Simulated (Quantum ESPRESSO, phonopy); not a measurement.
# NaH: optical frequency at Gamma without the LO-TO term against V/V0, fitted and tested on a withheld row

System: NaH, 1 Na and 1 H in the cell, space group Fm-3m. Cell as run: a = 3.339, b = 3.339, c = 3.339 Å, angles 60.0, 60.0, 60.0°, 2 atoms. From the study “NaH (Fm-3m): phonons against volume”.

Method: DFT PBE+D3(BJ), scalar-relativistic, plane waves, GBRV ultrasoft pseudopotentials (Quantum ESPRESSO 7.5). Settings shared by all rows: cutoff 45 Ry.

The table, with one value held back:

```
 V/V0  optical frequency at Gamma without the LO-TO term (cm⁻¹)
 0.97                                                         ?
0.985                                                    580.45
    1                                                    564.93
1.015                                                    549.73
 1.03                                                    534.82
 1.05                                                    515.28
```

Q: What optical frequency at Gamma without the LO-TO term should the row at V/V0 = 0.97 hold? Fit a suitable law to the other rows.

**Law.** A mode with a constant Grüneisen parameter γ obeys ln ω = const − γ ln V, a straight line in u = ln(V/1.015). In symbols, ln ω = c0 + c1 u, with optical frequency at Gamma without the LO-TO term in cm⁻¹.

**Fit.** Least squares on 5 rows: the means are 7.3620e-4 for u and 6.3073 for ln ω; the sums about the means are Sxx = 0.00248365 and Sxy = -0.00462773. So c1 = Sxy/Sxx = -1.8633 and c0 = 6.3073 − c1 × 7.3620e-4 = 6.30867.

```
 V/V0          u    ln ω  computed      fit  computed − fit
0.985  -0.030002  6.3638    580.45  580.897          -0.447
    1  -0.014889  6.3367    564.93  564.767           0.163
1.015          0  6.3094    549.73  549.314           0.416
 1.03    0.01467  6.2819    534.82  534.502           0.318
 1.05   0.033902  6.2447    515.28  515.687          -0.407
```

The slope gives γ = −c1 = 1.86: the frequency falls as the cell expands.

**Prediction.** At V/V0 = 0.97, u = -0.045348, the fit gives ln ω = 6.3932, so the law predicts 597.747 cm⁻¹. The computed value is 596.23 cm⁻¹, 1.517 below the prediction (0.3 % of it). The row lies beyond the fitted rows, so this is an extrapolation.

Wall times in the study that this comes from, which may hold more runs than are used here (PBE+D3(BJ), NaH, cutoff 45 Ry), on shared hosts:

| program | run | atoms | k-mesh | supercell | hardware | runs | wall time |
| --- | --- | --- | --- | --- | --- | --- | --- |
| Quantum ESPRESSO's pw.x | SCF | 2 | 6×6×6 | – | 8 MPI ranks of Intel Xeon at 2.70GHz | 1 | 2 s |
| Quantum ESPRESSO's pw.x | cell relaxation | 2 | 8×8×8 | – | 8 MPI ranks of Intel Xeon at 2.70GHz | 1 | 6.5 s |
| Quantum ESPRESSO's pw.x | SCF | 2 | 8×8×8 | – | 8 MPI ranks of Intel Xeon at 2.70GHz | 6 | 2.4 to 3.4 s each |
| Quantum ESPRESSO's d3hess.x | Hessian of the dispersion term | 2 | 8×8×8 | – | 1 thread of Intel Xeon at 2.70GHz | 5 | 2.5 to 3.8 s each |
| Quantum ESPRESSO's ph.x | phonons by linear response | 2 | 8×8×8 | – | 8 MPI ranks of Intel Xeon at 2.70GHz | 6 | 14 to 27 s each |
| Quantum ESPRESSO's pw.x | SCF | 16 in the unit cell | 3×3×3 | 2×2×2 | 4 MPI ranks of Intel Xeon at 2.70GHz | 7 | 20 to 36 s each |

Each time is that of one step. Some steps read the files of earlier runs, which need not all be listed here.

[Logs are printed without paths, hosts, clocks, repeated set-up lines and the standing remarks that a program may print on its own settings, such as how far it seeks lower states.]

[Hosts, paths, dates, database ids (printed as entryN), source tags and the programs' standing remarks are cut or masked in the printed files.]

[A step with changed settings may run another functional than the one named; its input shows which.]
